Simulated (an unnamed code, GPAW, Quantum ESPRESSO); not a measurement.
# Monolayer T-SnO2: surface electronic structure

How far below the vacuum do the levels of monolayer T-SnO2 lie, and where along the normal do they sit? Spin–orbit coupling is left out of the bands unless a step names it.

Main program and level: unnamed code, Quantum ESPRESSO 7.5 and GPAW 26.7.0; DFT, LDA, plane-wave PAW, default files, scalar-relativistic, in the first sound run; inputs show where later runs differ.

**1. Set-up**

The structure is hexagonal, space group P6_3/mmc (No. 194). The conventional cell has a = 3.231 Å, b = 3.231 Å, c = 10.791 Å, α = 90.00°, β = 90.00°, γ = 120.00°. Sn has 6 O at 2.12 Å nearest. Nearest to O lie 3 Sn at 2.12 Å. Farther neighbours and most contacts between anions are not listed.

**2. The crystal that the slab is cut from**

The crystal itself, as given and without relaxation, is the reference for what the surface changes.

input.yaml reads:

```yaml
crystal:
  lattice:
    - [3.2305756168, 0.0, 0.0]
    - [-1.6152878084, 2.797760553, 0.0]
    - [0.0, 0.0, 10.790562]
  atoms:
    - { symbol: Sn, position: [0.0, 0.0, 0.0] }
    - { symbol: Sn, position: [0.0, 0.0, 0.5] }
    - { symbol: O, position: [0.3333333333, 0.6666666667, 0.905862] }
    - { symbol: O, position: [0.3333333333, 0.6666666667, 0.594138] }
    - { symbol: O, position: [0.6666666667, 0.3333333333, 0.094138] }
    - { symbol: O, position: [0.6666666667, 0.3333333333, 0.405862] }
kpoints:
  mp_grid: { grid: [12, 12, 4] }
scf:
  occupations: { method: fermi_dirac, width: 0.02 }
  n_extra_bands: 12
hamiltonian:
  xc: lda
  pseudopotentials: { kind: paw }
output:
  forces: true
  stress: true
  efg: { contact_densities: true }
  dos:
    projected: true
    de: 0.05
    e_range: [-30, 12]
    nscf_kmesh: { grid: [18, 18, 4] }
```

Started as:

```console
> dft run input.yaml --threads 8 --pin off --max-ram 14336MiB --backend cpu --events-out ev --progress --plain --runs-dir out
```

Numbers of over 12 decimals in the logs are rounded to 6 here.

The program printed:

```text
scf.n_extra_bands = 12 over 26 filled bands (N_el = 52.0): the run solves 38 bands
Sn: output.efg is read without spin–orbit coupling, which moves field gradients at and beside such atoms by some per cent and up to a factor of two; PAW files take it under magnetization.noncollinear and magnetization.spin_orbit
Engine: dft, x86_64-unknown-linux-gnu
Pseudopotentials: kind: paw
Pseudopotential: Sn, paw, valence charge 14, recommended cutoff 420 eV (normal), Sn.paw
Pseudopotential: O, paw, valence charge 6, recommended cutoff 420 eV (normal), O.paw
Functional definition: SPW92
  exchange = slater_x
  correlation = pw_c
Crystal: 6 atoms, lattice volume = 97.529 Å³
Basis set: ecut = 420 eV, 1933 PW (Γ)
Bands: 38, of which v1, the nominal top of the filled ones, is band 26 counted from 1 (25 counted from 0)
Symmetry: 24 space group operations
Space group: P63/mmc (ITA 194), of the structure as read, at distance tolerance 4.6e-5 Å
k-points: 57 of 576
Non-local potential: Sn, projectors of the file, l = 0: 2, l = 1: 2, l = 2: 2, l = 3: 2
Non-local potential: O, projectors of the file, l = 0: 2, l = 1: 2, l = 2: 1
PAW form: soft (Blöchl's): semilocal exchange-correlation on the pseudo side does not see the compensation charge
PAW frozen core: Sn, regenerated for the run's functional, and the local potential with it (the file was generated under x = pbe(κ = 0.804, μ = 0.219515), c = pbe(β = 0.066725))
PAW frozen core: O, regenerated for the run's functional, and the local potential with it (the file was generated under x = pbe(κ = 0.804, μ = 0.219515), c = pbe(β = 0.066725))
PAW one-centre angular grid: Sn, 590 points (default); XC on 64 Gauss nodes
PAW one-centre angular grid: O, 110 points (default); XC on 64 Gauss nodes
Initial density: superposition of atomic densities (neutral atoms: chi_scale 0, normalization atom), corrected by the library's trained network
Initial wavefunctions: pseudopotential atomic-orbital guess
Functional: x = slater, c = lda
SCF iter   1: F=—  HF=-13978.870856 eV  |F-HF|=—  |Δ(HF+E_count)|=         —  Δρ=1.60e-2  dr2=2.21e-1  ethr=1.77e-3  ⟨swp⟩=6.2  Hψ=9959  notcnv=0  defer=63
preconditioner: auto → Resta (q_TF=auto, 2.457 Å⁻¹)  ε∞=2.7  [insulator: Δε(μ)=1.805 eV  Ē_g=20.549 eV  σ=0.020 eV  W_gap=1.00  n_scr=26 (ndim 8)  ℏωp=27.1 eV  f_vac=0.255  D(μ)=0.00/eV (n_scr^D=0)  ε∞_Penn≈2.7]
SCF iter   2: F=—  HF=-13978.812046 eV  |F-HF|=—  |Δ(HF+E_count)|=   5.88e-2  Δρ=5.03e-3  dr2=9.68e-3  ethr=4.25e-4  ⟨swp⟩=2.1  Hψ=3400  notcnv=0  defer=408
SCF iter   3: F=—  HF=-13978.808910 eV  |F-HF|=—  |Δ(HF+E_count)|=   3.14e-3  Δρ=1.94e-3  dr2=2.14e-3  ethr=1.86e-5  ⟨swp⟩=2.2  Hψ=3364  notcnv=0  defer=408
SCF iter   4: F=—  HF=-13978.808298 eV  |F-HF|=—  |Δ(HF+E_count)|=   6.13e-4  Δρ=6.55e-4  dr2=2.94e-4  ethr=4.11e-6  ⟨swp⟩=1.0  Hψ=1758  notcnv=0  defer=408
SCF iter   5: F=—  HF=-13978.808217 eV  |F-HF|=—  |Δ(HF+E_count)|=   8.03e-5  Δρ=8.76e-5  dr2=1.36e-5  ethr=5.66e-7  ⟨swp⟩=2.1  Hψ=3251  notcnv=0  defer=408
SCF iter   6: F=—  HF=-13978.808223 eV  |F-HF|=—  |Δ(HF+E_count)|=   5.70e-6  Δρ=2.59e-5  dr2=3.45e-7  ethr=2.62e-8  ⟨swp⟩=2.0  Hψ=2442  notcnv=0  defer=408
SCF iter   7: F=-13978.808223 eV  HF=-13978.808223 eV  |F-HF|=1.55e-8  |Δ(HF+E_count)|=   1.21e-7  Δρ=2.71e-6  dr2=1.06e-8  ethr=1.92e-10  ⟨swp⟩=11.4  Hψ=12154  notcnv=0
SCF 1 converged in 7 iterations: F = -13978.808223 eV  dr2 = 1.06e-8
  greatest PAW one-centre occupation: 0.997 electrons in one spin orbital (limit 2), on the Sn atom at site 1 (counted from 0), in its partial waves of l = 2
NSCF: frozen V_eff on 111 k-points
SCF converged after 7 iterations
Free energy (F): -13978.808223 eV
Harris-Foulkes:  -13978.808223 eV  (|F-HF|=1.55e-8)
Internal energy: -13978.808223 eV  (E = F + TS)
E sigma→0 (E₀):  -13978.808223 eV
Fermi energy:    5.221021 eV
--- Per-component energies (eV) ---
  E_band       = -360.933114
  E_kinetic    = 1070.965646
  E_local      = -4931.802246  (includes V_loc(G=0)·N_el)
  E_nonlocal   = 148.712556
  E_hartree    = 2399.851963
  E_xc         = -1040.377016
  E_vxc        = -562.043469  (∫ρ·V_xc dr)
  E_paw        = -8596.629031  (= ΣΔE_a)
  E_vpaw       = -886.484903  (= ΣTr[D̂ρ^β])
  E_aug_tail   = 0.009834  (compensation charges beyond the density's cutoff)
  E_ewald      = -3030.777412
  E_core_change = 1.237482  (= ΣΔE_core)
  E_smearing   = -0.000000  (= −TS)
  E_closure    = 0.000000  (closes the sum)
  Σ components = -13978.808223   (vs F -13978.808223, Δ=0.00e0)
--- Forces (eV/Å), atoms counted from 1 ---
  atom   1  Sn    -0.00000000    -0.00000000    -0.00000000
  atom   2  Sn     0.00000000     0.00000000     0.00000000
  atom   3  O      0.00000000     0.00000000     0.69434657
  atom   4  O     -0.00000000     0.00000000    -0.69434657
  atom   5  O     -0.00000000    -0.00000000    -0.69434657
  atom   6  O     -0.00000000    -0.00000000     0.69434657
  max |Σ_I F_I| component: 1.11e-16 eV/Å
--- Stress (GPa, compression-positive) ---
       -9.187929      -0.000000       0.000000
        0.000000      -9.187929       0.000000
        0.000000       0.000000      -4.922646
  P = ⅓ Tr σ = -7.7662 GPa (-77.662 kbar)
--- PAW observables at the nuclei: V_zz in 10²¹ V/m², potentials from the cell's mean, atoms counted from 1 ---
  atom   1  Sn V_zz =   +12.303879   η = 0.0000   by run symmetry: allowed
            electrostatic potential = -8168.668145 V   contact ρ = 1231335.966447 e/Å³
  atom   2  Sn V_zz =   +12.303879   η = 0.0000   by run symmetry: allowed
            electrostatic potential = -8168.668145 V   contact ρ = 1231335.966447 e/Å³
  atom   3  O  V_zz =    -6.924741   η = 0.0000   by run symmetry: allowed
            electrostatic potential = -621.554846 V   contact ρ = 2127.288432 e/Å³
  atom   4  O  V_zz =    -6.924741   η = 0.0000   by run symmetry: allowed
            electrostatic potential = -621.554846 V   contact ρ = 2127.288432 e/Å³
  atom   5  O  V_zz =    -6.924741   η = 0.0000   by run symmetry: allowed
            electrostatic potential = -621.554846 V   contact ρ = 2127.288432 e/Å³
  atom   6  O  V_zz =    -6.924741   η = 0.0000   by run symmetry: allowed
            electrostatic potential = -621.554846 V   contact ρ = 2127.288432 e/Å³
--- Band table (eV; the first three rows and the last of 57) ---
  k-point 0: bands = [... 22 lower, 3.3120, 3.3361, 3.3361, 3.7966, 6.1656, 6.9026, 9.4353, 9.7966, ... 8 higher]
  k-point 1: bands = [... 22 lower, 3.3156, 3.3327, 3.3327, 3.6923, 6.2824, 6.7989, 9.4929, 9.7469, ... 8 higher]
  k-point 2: bands = [... 22 lower, 3.3242, 3.3242, 3.4613, 3.4613, 6.5469, 6.5469, 9.6237, 9.6237, ... 8 higher]
  k-point 56: bands = [... 22 lower, 3.7890, 3.7890, 4.0165, 4.0165, 10.0424, 10.0424, 13.4954, 13.4954, ... 8 higher]
```

Wall time 3.4 s (8 threads of INTEL XEON PLATINUM 8581C at 2.10GHz (Emerald Rapids), shared host); peak memory 0.66 GiB; 20 s of CPU time.

Numbers from this step:

```yaml
free_energy: -13978.8082 eV
fermi_energy: 5.221 eV
symmetry_operations: 24
pressure: -7.766 GPa
gap_on_the_k_mesh: 1.958 eV
zero_of_energy: valence-band maximum
share_of_occupied_states_in_no_projected_shell: 0.005 of the occupied states in the window
```

Recipe: projected DOS times atomic cross section and asymmetry factor (unpolarised light, 54.7° from the beam), occupied states only, Fermi edge at 77 K, a Lorentzian width of 0.05 eV growing by 0.05 eV per eV of binding energy, and a resolution of 0.15 eV. Curves are cut 10 eV under the photon energy, above any shell that the free atom's threshold puts out of reach, or at the lower edge of the window: 11.2 eV at 21.2 eV, 22 eV at 100 eV, 22 eV at 1253.6 eV, 22 eV at 1486.7 eV and 22 eV at 5950 eV. Matrix elements of the solid and inelastic losses aren't modelled, nor non-dipole terms, which matter above 3 keV.

Share of each shell in the spectrum's area (%), by photon energy:

```
shell  21.2 eV  100 eV  1253.6 eV  1486.7 eV  5950 eV
Sn 5s      0.0     0.5        1.2        1.4      6.8
Sn 5p      2.1     0.3        1.1        1.3      3.9
Sn 4d      0.0    34.0       87.7       87.7     78.5
 O 2s      0.0    16.0        8.1        8.0     10.3
 O 2p     97.9    49.2        1.8        1.5      0.5
```

**3. Relaxation**

System of this step: SnO2. The cell holds 3 atoms: 2 O and 1 Sn. Cell: a = 3.231 Å, b = 3.231 Å, c = 17.032 Å, α = 90.0°, β = 90.0°, γ = 120.0°. It derives from SnO2. How the cell was made: sheets cut from a layered crystal; 1 sheet. Regions: L1, 1 atom (1 O); L2, 1 atom (1 Sn); L3, 1 atom (1 O). Vacuum lies along c.

The cut or typed positions aren't at rest, and spectra shift with geometry, so the relaxation comes first. A dispersion term is on. Its parameters are those fitted for PBE, a rough choice beside LDA, which binds strongly by itself.

input.yaml reads:

```yaml
crystal:
  lattice:
    - [3.230575617, 0.0, 0.0]
    - [-1.615287808, 2.797760553, 0.0]
    - [0.0, 0.0, 17.0316038511]
  atoms:
    - { symbol: O, position: [0.333333333, 0.666666667, 0.559642177] }
    - { symbol: Sn, position: [0.0, 0.0, 0.5] }
    - { symbol: O, position: [0.666666667, 0.333333333, 0.440357823] }
kpoints:
  mp_grid: { grid: [6, 6, 1] }
scf:
  occupations: { method: fermi_dirac, width: 0.02 }
  n_extra_bands: 8
hamiltonian:
  xc: lda
  pseudopotentials: { kind: paw }
  dispersion: d3bj
output:
  forces: true
  write_potential: true
  volumetric_format: []
relax:
  f_tol: 0.03
  max_steps: 45
```

The program printed:

```text
Warning: the engine holds no damping parameters fitted to this dispersion correction and functional, so the run takes those fitted to pbe (hamiltonian.dispersion, under Limitations)
[...]
Crystal: 3 atoms, lattice volume = 153.938 Å³
Basis set: ecut = 420 eV, 3069 PW (Γ)
Bands: 21, of which v1, the nominal top of the filled ones, is band 13 counted from 1 (12 counted from 0)
Symmetry: 12 space group operations
[...]
k-points: 7 of 36
[...]
SCF iter   1: F=—  HF=-6989.766854 eV  |F-HF|=—  |Δ(HF+E_count)|=         —  Δρ=9.35e-3  dr2=1.21e-1  ethr=1.77e-3  ⟨swp⟩=8.4  Hψ=936  notcnv=0
[...]
SCF iter   6: F=-6989.732357 eV  HF=-6989.732357 eV  |F-HF|=1.02e-7  |Δ(HF+E_count)|=   3.87e-6  Δρ=2.05e-5  dr2=3.42e-7  ethr=3.92e-8  ⟨swp⟩=10.6  Hψ=1143  notcnv=0
SCF 1 converged in 6 iterations: F = -6989.732357 eV  dr2 = 3.42e-7
[...]
relax step   1: F+E_penalty+E_count = -6989.73235664 eV  Δ(F+E_penalty+E_count) = +0.000e0 eV  max|allowed force component| = 7.303e-1 eV/Å  Δτ_max = 0.0000 Å  (6 SCF iters, dr2 threshold 2.25e-5 eV, accepted)
[...]
iter 1 solved again at ethr=1.84e-4 eV; its pass at ethr=3.10e-3 eV (dr2=4.80e-2 eV) is discarded
[...]
SCF iter   6: F=-6989.773064 eV  HF=-6989.773064 eV  |F-HF|=2.43e-8  |Δ(HF+E_count)|=   3.67e-7  Δρ=1.14e-5  dr2=5.35e-8  ethr=1.64e-8  ⟨swp⟩=11.7  Hψ=1003  notcnv=0
SCF 2 converged in 6 iterations: F = -6989.773064 eV  dr2 = 5.35e-8
relax step   2: F+E_penalty+E_count = -6989.77306423 eV  Δ(F+E_penalty+E_count) = -4.071e-2 eV  max|allowed force component| = 6.615e-2 eV/Å  Δτ_max = 0.0604 Å  (6 SCF iters, dr2 threshold 3.33e-5 eV, accepted)
SCF iter   1: F=—  HF=-6989.773530 eV  |F-HF|=—  |Δ(HF+E_count)|=         —  Δρ=4.97e-4  dr2=2.98e-4  ethr=1.19e-5  ⟨swp⟩=2.1  Hψ=353  notcnv=0  defer=17
[...]
SCF iter   5: F=-6989.773385 eV  HF=-6989.773385 eV  |F-HF|=4.69e-9  |Δ(HF+E_count)|=   6.49e-8  Δρ=1.00e-5  dr2=2.70e-8  ethr=3.85e-10  ⟨swp⟩=11.1  Hψ=936  notcnv=0
SCF 3 converged in 5 iterations: F = -6989.773385 eV  dr2 = 2.70e-8
relax step   3: F+E_penalty+E_count = -6989.77338486 eV  Δ(F+E_penalty+E_count) = -3.206e-4 eV  max|allowed force component| = 4.771e-4 eV/Å  Δτ_max = 0.0048 Å  (5 SCF iters, accepted)
NSCF: frozen V_eff on 7 k-points
the band table was solved once a step of the walk had ended and its energy, with any forces and stress, was formed, with the checks that follow a solve (1135 applications of the Hamiltonian). They found nothing against the state; the energy, forces and stress were not computed again (output.eigenvalues in the input reference)
WARN: The output density's exchange-correlation potential varies sharply where the density is thin. Do not read a vacuum level from v_tot or v_xc, or from such a field of the output density. On a cell that repeats whose density bears no net charge and no dipole along the vacuum's axis use v_es (v_loc + v_h of the components); under efield.dipole_correction with no amplitude use v_es + v_field, which holds any externa [...]
SCF converged after 5 iterations
Free energy (F): -6989.773385 eV
[...]
Internal energy: -6989.773385 eV  (E = F + TS)
E sigma→0 (E₀):  -6989.773385 eV
Fermi energy:    -3.207245 eV
[...]
--- Forces (eV/Å), atoms counted from 1 ---
  atom   1  O      0.00000000    -0.00000000     0.00047711
  atom   2  Sn     0.00000000     0.00000000     0.00000000
  atom   3  O     -0.00000000     0.00000000    -0.00047711
  max |Σ_I F_I| component: 1.85e-17 eV/Å
--- Band table (eV; the first three rows and the last of 7) ---
  k-point 0: bands = [... 9 lower, -5.8167, -5.3492, -5.3492, -5.1868, -1.9547, 1.1945, 3.7083, 3.8710, ... 4 higher]
  k-point 1: bands = [... 9 lower, -6.4592, -5.7323, -5.0811, -4.7450, -0.7700, 1.9172, 4.0466, 4.4280, ... 4 higher]
  k-point 2: bands = [... 9 lower, -7.3091, -5.7061, -4.9209, -4.6253, 0.6850, 2.5982, 4.7874, 5.8653, ... 4 higher]
  k-point 6: bands = [... 9 lower, -8.1367, -7.1136, -4.5973, -4.5973, 1.8112, 4.9041, 6.1431, 6.1431, ... 4 higher]
--- Relaxed structure (3 steps of the walk, 3 accepted, 0 SCFs on fresh bases) ---
  F+E_penalty+E_count = -6989.77338486 eV   max|allowed force component| = 4.771e-4 eV/Å
  atoms:
    - { symbol: O, position: [0.333333, 0.666667, 0.556380] }
    - { symbol: Sn, position: [0, 0, 0.500000] }
    - { symbol: O, position: [0.666667, 0.333333, 0.443620] }
```

Run time: 0.89 s. Hardware: 8 threads; peak memory 0.46 GiB; 4.1 s of CPU time.

The steps of the relaxation:

```
step  energy less that of the first step (eV)  largest force component (eV/Å)
   1                                   0.0000                          0.7303
   2                                  -0.0407                          0.0662
   3                                  -0.0410                          0.0005
```

Forces are held to the 12 operations that the run works with; a distortion that breaks them can't arise in this run.

The atoms that moved most (Å):

```csv
atom,dx,dy,dz,length
O1,0.000,0.000,-0.056,0.056
O3,0.000,0.000,0.056,0.056
```

The relaxed structure:

```cif
data_structure
_symmetry_space_group_name_H-M 'P 1'
_symmetry_Int_Tables_number 1
_cell_length_a 3.2306
_cell_length_b 3.2306
_cell_length_c 17.0316
_cell_angle_alpha 90.000
_cell_angle_beta 90.000
_cell_angle_gamma 120.000
_cell_volume 153.94
loop_
_atom_site_label
_atom_site_type_symbol
_atom_site_fract_x
_atom_site_fract_y
_atom_site_fract_z
_atom_site_occupancy
O1 O 0.33333 0.66667 0.55638 1
Sn2 Sn 0.00000 0.00000 0.50000 1
O3 O 0.66667 0.33333 0.44362 1
```

A gap read on the k-mesh alone can miss the band edges.

This step gave:

```
free energy                                                         : -6989.7734 eV
Fermi energy                                                        : -3.207 eV
symmetry operations                                                 : 12
gap on the k-mesh                                                   : 2.555 eV
ionisation potential, upper face                                    : 8.498 eV
upper vacuum level less the lowest empty level (Kohn–Sham affinity) : 5.943 eV
ionisation potential, lower face                                    : 8.498 eV
```

The relaxation ends 14 meV an atom lower, with a largest force component of 4.8e-4 eV/Å.

**4. Bands by layer**

The main run: bands along the zone's path, the projected DOS and the planar potential.

input.yaml reads:

```yaml
crystal:
  lattice:
    - [3.2305756169, -3.0e-10, 0.0]
    - [-1.6152878082, 2.7977605532, 0.0]
    - [0.0, 0.0, 17.0316038511]
  atoms:
    - { symbol: O, position: [0.3333333333, 0.6666666667, 0.5563795061] }
    - { symbol: Sn, position: [0.0, 0.0, 0.5] }
    - { symbol: O, position: [0.6666666667, 0.3333333333, 0.4436204939] }
kpoints:
  mp_grid: { grid: [12, 12, 1] }
scf:
  occupations: { method: fermi_dirac, width: 0.02 }
  n_extra_bands: 8
hamiltonian:
  xc: lda
  pseudopotentials: { kind: paw }
output:
  forces: true
  write_potential: true
  volumetric_format: []
  efg: { contact_densities: true }
  dos:
    projected: true
    de: 0.05
    e_range: [-30, 12]
    method: { smearing: { sigma: 0.12, scheme: gaussian } }
  eigenstates:
    kpoints:
      - [0.33333333, 0.33333333, 0.0]
      - [0.31666667, 0.31666667, 0.0]
      - [0.3, 0.3, 0.0]
      - [0.28333333, 0.28333333, 0.0]
      - [0.26666667, 0.26666667, 0.0]
      - [0.25, 0.25, 0.0]
      # [... 40 more points ...]
      - [0.36666667, 0.26666667, 0.0]
      - [0.35, 0.3, 0.0]
    e_range: [-8.0, 6.0]
    unfold:
      supercell_matrix: [[1, 0, 0], [0, 1, 0], [0, 0, 1]]
      layers:
        axis: 3
        edges: [0.208763, 0.414264, 0.464771, 0.535229, 0.585736, 0.791237]
```

The program printed:

```text
[...]
Crystal: 3 atoms, lattice volume = 153.938 Å³
Basis set: ecut = 420 eV, 3069 PW (Γ)
Bands: 21, of which v1, the nominal top of the filled ones, is band 13 counted from 1 (12 counted from 0)
Symmetry: 12 space group operations
[...]
k-points: 19 of 144
[...]
SCF iter   1: F=—  HF=-6989.456793 eV  |F-HF|=—  |Δ(HF+E_count)|=         —  Δρ=9.10e-3  dr2=1.12e-1  ethr=1.77e-3  ⟨swp⟩=8.8  Hψ=2591  notcnv=0  defer=2
[...]
SCF iter   7: F=-6989.423907 eV  HF=-6989.423907 eV  |F-HF|=4.40e-8  |Δ(HF+E_count)|=   2.86e-7  Δρ=6.11e-6  dr2=4.40e-8  ethr=3.85e-10  ⟨swp⟩=18.9  Hψ=3612  notcnv=0
SCF 1 converged in 7 iterations: F = -6989.423907 eV  dr2 = 4.40e-8
[...]
SCF converged after 7 iterations
Free energy (F): -6989.423907 eV
[...]
Internal energy: -6989.423907 eV  (E = F + TS)
E sigma→0 (E₀):  -6989.423907 eV
Fermi energy:    -3.190557 eV
[...]
--- Forces (eV/Å), atoms counted from 1 ---
  atom   1  O      0.00000000     0.00000000     0.01659360
  atom   2  Sn     0.00000000     0.00000000     0.00000000
  atom   3  O     -0.00000000    -0.00000000    -0.01659360
  max |Σ_I F_I| component: 1.85e-17 eV/Å
[...]
atom   1  O  V_zz =    -7.677103   η = 0.0000   by run symmetry: allowed
            electrostatic potential = -611.917180 V   contact ρ = 2126.658741 e/Å³
  atom   2  Sn V_zz =   +14.167954   η = 0.0000   by run symmetry: allowed
            electrostatic potential = -8159.074801 V   contact ρ = 1231330.121882 e/Å³
  atom   3  O  V_zz =    -7.677103   η = 0.0000   by run symmetry: allowed
            electrostatic potential = -611.917180 V   contact ρ = 2126.658741 e/Å³
--- Band table (eV; the first three rows and the last of 19) ---
  k-point 0: bands = [... 9 lower, -5.8178, -5.3504, -5.3504, -5.1876, -1.9554, 1.1938, 3.7098, 3.8722, ... 4 higher]
  k-point 1: bands = [... 9 lower, -6.0392, -5.5809, -5.2317, -4.9196, -1.5912, 1.4102, 3.8093, 4.0116, ... 4 higher]
  k-point 2: bands = [... 9 lower, -6.4603, -5.7333, -5.0823, -4.7459, -0.7708, 1.9166, 4.0475, 4.4292, ... 4 higher]
  k-point 18: bands = [... 9 lower, -8.1377, -7.1146, -4.5983, -4.5983, 1.8101, 4.9034, 6.1423, 6.1423, ... 4 higher]
```

Wall time 1.8 s (8 threads); peak memory 0.61 GiB.

This step gave:

- free energy: -6989.4239 eV
- Fermi energy: -3.191 eV
- gap on the k-mesh: 2.521 eV
- share of occupied states in no projected shell: 0.0051 of the occupied states in the window
- ionisation potential, upper face: 8.464 eV
- upper vacuum level less the lowest empty level (Kohn–Sham affinity): 5.944 eV
- ionisation potential, lower face: 8.464 eV

(Part 1 of 8 ends here.)

[Logs are printed without paths, hosts, clocks, repeated set-up lines and the standing remarks that a program may print on its own settings, such as how far it seeks lower states.]

[Hosts, paths, dates, database ids (printed as entryN), source tags and the programs' standing remarks are cut or masked in the printed files.]

[Maps of the electrostatic potential energy from the unnamed code leave out the sawtooth potential of an applied field or a dipole correction, so their vacuum need not be flat; work functions include it.]
